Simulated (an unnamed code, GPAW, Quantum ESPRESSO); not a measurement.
# GaN: valence-band photoemission, part 5 of 9

What would valence photoemission of GaN look like, and what sets its shape?

unnamed code, Quantum ESPRESSO 7.5 and GPAW 26.7.0; DFT, PBEsol, plane-wave PAW, default files, scalar-relativistic (the session's first sound run).

So far. Step 4 (With LDA): At this level the gap is 1.73 eV on the path. Step 5 (The same cell in Quantum ESPRESSO): At this level the gap is 1.68 eV on the k-mesh of the self-consistent run, which can miss the band edges.

## Step 7: Projected DOS and spectra

Level of this step: DFT, PBEsol, plane waves, ultrasoft GBRV pseudopotentials, scalar-relativistic (Quantum ESPRESSO).

projwfc.x splits the states by atom and shell, which the spectra need, since each shell has its own cross section.

projwfc.in reads:

```
&projwfc
  prefix = 'pes'
  outdir = './tmp'
  filpdos = 'pes'
  ngauss = 0
  degauss = 0.00735
  DeltaE = 0.05
  Emin = -24.04
  Emax = 23.96
/
```

On the command line:

```console
OMP_NUM_THREADS=1 mpirun -n 4 projwfc.x -nk 4 -in projwfc.in > projwfc.out
```

Output:

```text
[banner, memory and clock lines left out]
Program PROJWFC v.7.5 starts

          URL

     ./tmp/pes.save/

     IMPORTANT: XC functional enforced from input :
     Exchange-correlation= PBESOL
                           (   1   4  10   8   0   0   0)
     Any further DFT definition will be discarded
     Please, verify this is what you really want

     G-vector sticks info

     Check: negative core charge=   -0.000002

     Gaussian broadening (read from input): ngauss,degauss=   0    0.007350

     Calling projwave ....

  Problem Sizes
  natomwfc =           16
  nbnd     =           20
  nkstot   =          145
  npwx     =          684
  nkb      =           26

     Atomic states used for projection
     (read from pseudopotential files):

     state #   1: atom   1 (Ga ), wfc  1 (l=1 m= 1)
     state #   2: atom   1 (Ga ), wfc  1 (l=1 m= 2)
     state #   3: atom   1 (Ga ), wfc  1 (l=1 m= 3)
     state #   4: atom   1 (Ga ), wfc  2 (l=2 m= 1)
     state #   5: atom   1 (Ga ), wfc  2 (l=2 m= 2)
     state #   6: atom   1 (Ga ), wfc  2 (l=2 m= 3)
     state #   7: atom   1 (Ga ), wfc  2 (l=2 m= 4)
     state #   8: atom   1 (Ga ), wfc  2 (l=2 m= 5)
     state #   9: atom   1 (Ga ), wfc  3 (l=0 m= 1)
     state #  10: atom   1 (Ga ), wfc  4 (l=1 m= 1)
     state #  11: atom   1 (Ga ), wfc  4 (l=1 m= 2)
     state #  12: atom   1 (Ga ), wfc  4 (l=1 m= 3)
     state #  13: atom   2 (N  ), wfc  1 (l=0 m= 1)
     state #  14: atom   2 (N  ), wfc  2 (l=1 m= 1)
     state #  15: atom   2 (N  ), wfc  2 (l=1 m= 2)
     state #  16: atom   2 (N  ), wfc  2 (l=1 m= 3)

 k =   0.0000000000  0.0000000000  0.0000000000
==== e(   1) =   -81.79374 eV ====
     psi = 0.333*[#   1]+0.333*[#   2]+0.333*[#   3]
    |psi|^2 = 1.000
==== e(   2) =   -81.79374 eV ====
     psi = 0.333*[#   1]+0.333*[#   2]+0.333*[#   3]
    |psi|^2 = 1.000
==== e(   3) =   -81.79374 eV ====
     psi = 0.333*[#   1]+0.333*[#   2]+0.333*[#   3]
    |psi|^2 = 1.000
==== e(   4) =    -5.23305 eV ====
     psi = 0.567*[#  13]+0.432*[#   9]
    |psi|^2 = 0.999
==== e(   5) =    -2.71245 eV ====
     psi = 0.325*[#   5]+0.325*[#   6]+0.325*[#   8]+0.009*[#  14]+0.009*[#  15]
          +0.009*[#  16]
    |psi|^2 = 1.000
==== e(   6) =    -2.71245 eV ====
     psi = 0.325*[#   5]+0.325*[#   6]+0.325*[#   8]+0.009*[#  14]+0.009*[#  15]
          +0.009*[#  16]
    |psi|^2 = 1.000
==== e(   7) =    -2.71245 eV ====
     psi = 0.325*[#   5]+0.325*[#   6]+0.325*[#   8]+0.009*[#  14]+0.009*[#  15]
          +0.009*[#  16]
    |psi|^2 = 1.000
==== e(   8) =    -2.38542 eV ====
     psi = 0.500*[#   4]+0.500*[#   7]
    |psi|^2 = 1.000
==== e(   9) =    -2.38542 eV ====
     psi = 0.500*[#   4]+0.500*[#   7]
    |psi|^2 = 1.000
==== e(  10) =    10.69594 eV ====
     psi = 0.314*[#  14]+0.314*[#  15]+0.314*[#  16]+0.009*[#   5]+0.009*[#   6]
          +0.009*[#   8]+0.007*[#  10]+0.007*[#  11]+0.007*[#  12]
    |psi|^2 = 0.991
==== e(  11) =    10.69594 eV ====
     psi = 0.314*[#  14]+0.314*[#  15]+0.314*[#  16]+0.009*[#   5]+0.009*[#   6]
          +0.009*[#   8]+0.007*[#  10]+0.007*[#  11]+0.007*[#  12]
    |psi|^2 = 0.991
==== e(  12) =    10.69594 eV ====
     psi = 0.314*[#  14]+0.314*[#  15]+0.314*[#  16]+0.009*[#   5]+0.009*[#   6]
          +0.009*[#   8]+0.007*[#  10]+0.007*[#  11]+0.007*[#  12]
    |psi|^2 = 0.991
==== e(  13) =    12.38003 eV ====
     psi = 0.555*[#   9]+0.415*[#  13]
    |psi|^2 = 0.969
==== e(  14) =    20.90771 eV ====
     psi = 0.315*[#  10]+0.315*[#  11]+0.315*[#  12]+0.006*[#  14]+0.006*[#  15]
          +0.006*[#  16]
    |psi|^2 = 0.964
==== e(  15) =    20.90771 eV ====
     psi = 0.315*[#  10]+0.315*[#  11]+0.315*[#  12]+0.006*[#  14]+0.006*[#  15]
          +0.006*[#  16]
    |psi|^2 = 0.964
==== e(  16) =    20.90771 eV ====
     psi = 0.315*[#  10]+0.315*[#  11]+0.315*[#  12]+0.006*[#  14]+0.006*[#  15]
          +0.006*[#  16]
    |psi|^2 = 0.964
[...]
psi = 0.008*[#  13]+0.004*[#   9]
[...]
psi = 0.002*[#  10]+0.002*[#  11]+0.002*[#  12]
[...]
psi = 0.002*[#  10]+0.002*[#  11]+0.002*[#  12]
[...]
psi = 0.002*[#  10]+0.002*[#  11]+0.002*[#  12]
[...]
k =   0.0441941738  0.0441941738 -0.0441941738
[...]
psi = 0.333*[#   1]+0.333*[#   2]+0.333*[#   3]
[...]
psi = 0.333*[#   1]+0.333*[#   2]+0.333*[#   3]
[...]
psi = 0.333*[#   1]+0.333*[#   2]+0.333*[#   3]
[...]
psi = 0.560*[#  13]+0.405*[#   9]+0.009*[#  10]+0.009*[#  11]+0.009*[#  12]
          +0.002*[#   5]+0.002*[#   6]+0.002*[#   8]
[...]
psi = 0.324*[#   5]+0.324*[#   6]+0.324*[#   8]+0.009*[#  14]+0.009*[#  15]
          +0.009*[#  16]
[...]
psi = 0.324*[#   5]+0.324*[#   6]+0.324*[#   8]+0.009*[#  14]+0.009*[#  15]
          +0.009*[#  16]
[...]
psi = 0.322*[#   5]+0.322*[#   6]+0.322*[#   8]+0.009*[#  14]+0.009*[#  15]
          +0.009*[#  16]+0.004*[#   9]+0.001*[#  13]
[...]
psi = 0.499*[#   4]+0.499*[#   7]
[...]
psi = 0.499*[#   4]+0.499*[#   7]
[...]
psi = 0.263*[#  14]+0.263*[#  15]+0.263*[#  16]+0.077*[#  13]+0.076*[#   9]
          +0.008*[#   5]+0.008*[#   6]+0.008*[#   8]+0.007*[#  10]+0.007*[#  11]
          +0.007*[#  12]
[...]
psi = 0.313*[#  14]+0.313*[#  15]+0.313*[#  16]+0.009*[#  10]+0.009*[#  11]
          +0.009*[#  12]+0.009*[#   5]+0.009*[#   6]+0.009*[#   8]
[...]
psi = 0.313*[#  14]+0.313*[#  15]+0.313*[#  16]+0.009*[#  10]+0.009*[#  11]
          +0.009*[#  12]+0.009*[#   5]+0.009*[#   6]+0.009*[#   8]
[...]
+0.013*[#  10]+0.013*[#  11]+0.013*[#  12]
[...]
+0.012*[#  15]+0.012*[#  16]
[...]
+0.008*[#  16]
[...]
+0.008*[#  16]
[...]
psi = 0.002*[#  10]+0.002*[#  11]+0.002*[#  12]
[...]
psi = 0.002*[#  10]+0.002*[#  11]+0.002*[#  12]
[...]
psi = 0.005*[#  13]+0.005*[#   9]
[...]
k =   0.0883883476  0.0883883476 -0.0883883476
[...]
psi = 0.333*[#   1]+0.333*[#   2]+0.333*[#   3]
[...]
psi = 0.333*[#   1]+0.333*[#   2]+0.333*[#   3]
[...]
psi = 0.333*[#   1]+0.333*[#   2]+0.333*[#   3]
[...]
+0.009*[#   5]+0.009*[#   6]+0.009*[#   8]+0.002*[#  14]+0.002*[#  15]
          +0.002*[#  16]
[...]
+0.009*[#  15]+0.009*[#  16]
[...]
k =   0.0883883476  0.0000000000  0.0000000000
[...]
psi = 0.500*[#   4]+0.500*[#   7]
[...]
+0.013*[#  12]+0.009*[#   5]+0.009*[#   6]+0.009*[#   8]
[...]
+0.013*[#  12]+0.009*[#   5]+0.009*[#   6]+0.009*[#   8]
[...]
psi = 0.008*[#  13]+0.004*[#   9]
[...]
k =   0.1325825215  0.0441941738 -0.0441941738
[...]
+0.009*[#  16]+0.003*[#   4]+0.003*[#   7]+0.001*[#   9]
[...]
psi = 0.498*[#   4]+0.498*[#   7]
[...]
+0.020*[#  12]+0.008*[#   5]+0.008*[#   6]+0.008*[#   8]
[...]
psi = 0.003*[#   9]+0.002*[#  10]+0.002*[#  11]+0.002*[#  12]
[...]
k =   0.1767766953  0.0883883476 -0.0883883476
[...]
+0.008*[#  14]+0.008*[#  15]+0.008*[#  16]+0.001*[#   9]
[...]
+0.001*[#  13]+0.001*[#   9]
[...]
psi = 0.009*[#  10]+0.009*[#  11]+0.009*[#  12]+0.005*[#   9]
[...]
psi = 0.005*[#   9]+0.002*[#  13]
[...]
k =   0.2209708691  0.1325825215 -0.1325825215
[...]
+0.003*[#  15]+0.003*[#  16]
[...]
psi = 0.008*[#   9]+0.003*[#  13]
[...]
k =   0.2651650429  0.1767766953 -0.1767766953
[...]
k =   0.3093592168  0.2209708691 -0.2209708691
[...]
+0.006*[#  15]+0.006*[#  16]
[...]
k =   0.3535533906  0.2651650429 -0.2651650429
[...]
+0.009*[#  15]+0.009*[#  16]
[...]
+0.009*[#  15]+0.009*[#  16]
[...]
+0.005*[#  13]+0.004*[#   9]
[...]
psi = 0.009*[#  10]+0.009*[#  11]+0.009*[#  12]+0.006*[#   9]
[...]
psi = 0.003*[#  13]+0.002*[#   9]
[...]
psi = 0.004*[#  10]+0.004*[#  11]+0.004*[#  12]+0.002*[#   9]
[...]
psi = 0.007*[#  13]+0.004*[#   9]
[...]
psi = 0.002*[#  10]+0.002*[#  11]+0.002*[#  12]+0.002*[#  13]
[...]
psi = 0.500*[#   4]+0.500*[#   7]
[...]
+0.028*[#  12]+0.008*[#   5]+0.008*[#   6]+0.008*[#   8]
[...]
psi = 0.004*[#   9]
[...]
psi = 0.008*[#  13]+0.002*[#   9]
[...]
k =   0.2209708691  0.0441941738 -0.0441941738
[...]
+0.005*[#  13]+0.004*[#   9]
[...]
+0.036*[#  12]+0.008*[#   5]+0.008*[#   6]+0.008*[#   8]
[...]
+0.031*[#  16]+0.002*[#  13]
[...]
+0.002*[#  15]+0.002*[#  16]
[...]
k =   0.2651650429  0.0883883476 -0.0883883476
[...]
+0.008*[#  14]+0.008*[#  15]+0.008*[#  16]+0.003*[#   9]
[...]
+0.044*[#  12]+0.007*[#   5]+0.007*[#   6]+0.007*[#   8]
[...]
+0.007*[#  15]+0.007*[#  16]
[...]
+0.001*[#  15]+0.001*[#  16]
[...]
k =   0.3093592168  0.1325825215 -0.1325825215
[...]
+0.002*[#  16]
[...]
+0.007*[#  14]+0.007*[#  15]+0.007*[#  16]+0.002*[#   9]
[...]
+0.010*[#   8]
[...]
+0.049*[#  12]+0.006*[#   5]+0.006*[#   6]+0.006*[#   8]
[...]
+0.067*[#  14]+0.067*[#  15]+0.067*[# 
[... cut ...]
[...]
+0.001*[#   8]
[...]
k =  -0.2209708691 -0.3977475644  0.5745242597
[...]
+0.001*[#   8]
[...]
k =  -0.1767766953 -0.3535533906  0.5303300859
[...]
+0.002*[#   4]+0.002*[#   7]
[...]
+0.001*[#   8]
[...]
+0.054*[#  16]
[...]
+0.005*[#  16]+0.004*[#  13]
[...]
+0.007*[#  16]+0.006*[#   9]
[...]
+0.008*[#  16]+0.005*[#  13]
[...]
k =   0.4419417382  0.1767766953 -0.0000000000
[...]
psi = 0.333*[#   1]+0.333*[#   2]+0.333*[#   3]
[...]
psi = 0.333*[#   1]+0.333*[#   2]+0.333*[#   3]
[...]
+0.003*[#  14]+0.003*[#  15]+0.003*[#  16]+0.001*[#   9]
[...]
+0.030*[#  15]+0.030*[#  16]
[...]
+0.002*[#  15]+0.002*[#  16]
[...]
k =  -0.2209708691 -0.4861359121  0.6629126074
[...]
psi = 0.333*[#   1]+0.333*[#   2]+0.333*[#   3]
[...]
psi = 0.333*[#   1]+0.333*[#   2]+0.333*[#   3]
[...]
psi = 0.333*[#   1]+0.333*[#   2]+0.333*[#   3]
[...]
+0.006*[#  14]+0.006*[#  15]+0.006*[#  16]+0.001*[#   9]
[...]
+0.082*[#  12]+0.059*[#   9]+0.008*[#  13]+0.003*[#   5]+0.003*[#   6]
[...]
+0.073*[#  12]+0.008*[#   9]+0.004*[#   5]+0.004*[#   6]+0.004*[#   8]
[...]
+0.072*[#  15]+0.072*[#  16]+0.038*[#   9]+0.001*[#   5]+0.001*[#   6]
          +0.001*[#   8]
[...]
+0.005*[#  15]+0.005*[#  16]
[...]
+0.002*[#  16]+0.001*[#  13]
[...]
k =  -0.1767766953 -0.4419417382  0.6187184335
[...]
psi = 0.333*[#   1]+0.333*[#   2]+0.333*[#   3]
[...]
psi = 0.333*[#   1]+0.333*[#   2]+0.333*[#   3]
[...]
psi = 0.333*[#   1]+0.333*[#   2]+0.333*[#   3]
[...]
+0.046*[#  11]+0.046*[#  12]+0.039*[#   9]+0.006*[#  14]+0.006*[#  15]
          +0.006*[#  16]+0.004*[#   4]+0.004*[#   7]
[...]
+0.045*[#  11]+0.045*[#  12]+0.037*[#  13]+0.003*[#   5]+0.003*[#   6]
          +0.003*[#   8]+0.002*[#   4]+0.002*[#   7]
    |psi|^2 = 0.999
==== e(  11) =     7.28890 eV ====
     psi = 0.217*[#  14]+0.217*[#  15]+0.217*[#  16]+0.082*[#  10]+0.082*[#  11]
          +0.082*[#  12]+0.069*[#   9]+0.016*[#  13]+0.004*[#   4]+0.004*[#   7]
          +0.003*[#   5]+0.003*[#   6]+0.003*[#   8]
    |psi|^2 = 0.998
==== e(  12) =     8.49959 eV ====
     psi = 0.245*[#  14]+0.245*[#  15]+0.245*[#  16]+0.080*[#  10]+0.080*[#  11]
          +0.080*[#  12]+0.005*[#   9]+0.003*[#   5]+0.003*[#   6]+0.003*[#   8]
          +0.002*[#   4]+0.002*[#   7]+0.001*[#  13]
    |psi|^2 = 0.997
==== e(  13) =    16.63235 eV ====
     psi = 0.166*[#  10]+0.166*[#  11]+0.166*[#  12]+0.096*[#  13]+0.080*[#  14]
          +0.080*[#  15]+0.080*[#  16]+0.044*[#   9]+0.001*[#   5]+0.001*[#   6]
          +0.001*[#   8]
    |psi|^2 = 0.881
==== e(  14) =    18.27866 eV ====
     psi = 0.439*[#   9]+0.105*[#  14]+0.105*[#  15]+0.105*[#  16]+0.051*[#  10]
          +0.051*[#  11]+0.051*[#  12]+0.038*[#  13]
    |psi|^2 = 0.946
==== e(  15) =    20.39436 eV ====
     psi = 0.135*[#  10]+0.135*[#  11]+0.135*[#  12]+0.086*[#  13]+0.082*[#   9]
          +0.042*[#  14]+0.042*[#  15]+0.042*[#  16]
    |psi|^2 = 0.699
==== e(  16) =    22.77393 eV ====
     psi = 0.194*[#  10]+0.194*[#  11]+0.194*[#  12]+0.058*[#  14]+0.058*[#  15]
          +0.058*[#  16]+0.014*[#   9]+0.009*[#  13]
    |psi|^2 = 0.779
==== e(  17) =    25.39612 eV ====
     psi = 0.096*[#  10]+0.096*[#  11]+0.096*[#  12]+0.027*[#  14]+0.027*[#  15]
          +0.027*[#  16]+0.023*[#  13]+0.011*[#   9]
    |psi|^2 = 0.405
==== e(  18) =    30.19602 eV ====
     psi = 0.018*[#  10]+0.018*[#  11]+0.018*[#  12]+0.008*[#  13]+0.004*[#  14]
          +0.004*[#  1
```

Numbers from this step:

| Item | Value |
| --- | --- |
| gap from the DOS mesh | 1.684 eV |
| share of occupied states in no projected shell | 0.001 of the occupied states in the window |

(Part 5 of 9 ends here.)

[Logs are printed without paths, hosts, clocks, repeated set-up lines and the standing remarks that a program may print on its own settings, such as how far it seeks lower states.]

[Hosts, paths, dates, database ids (printed as entryN), source tags and the programs' standing remarks are cut or masked in the printed files.]

[Maps of the electrostatic potential energy from the unnamed code leave out the sawtooth potential of an applied field or a dipole correction, so their vacuum need not be flat; work functions include it.]

[Peak lists hold at most the 14 tallest peaks of each spectrum; further lines can be left out.]
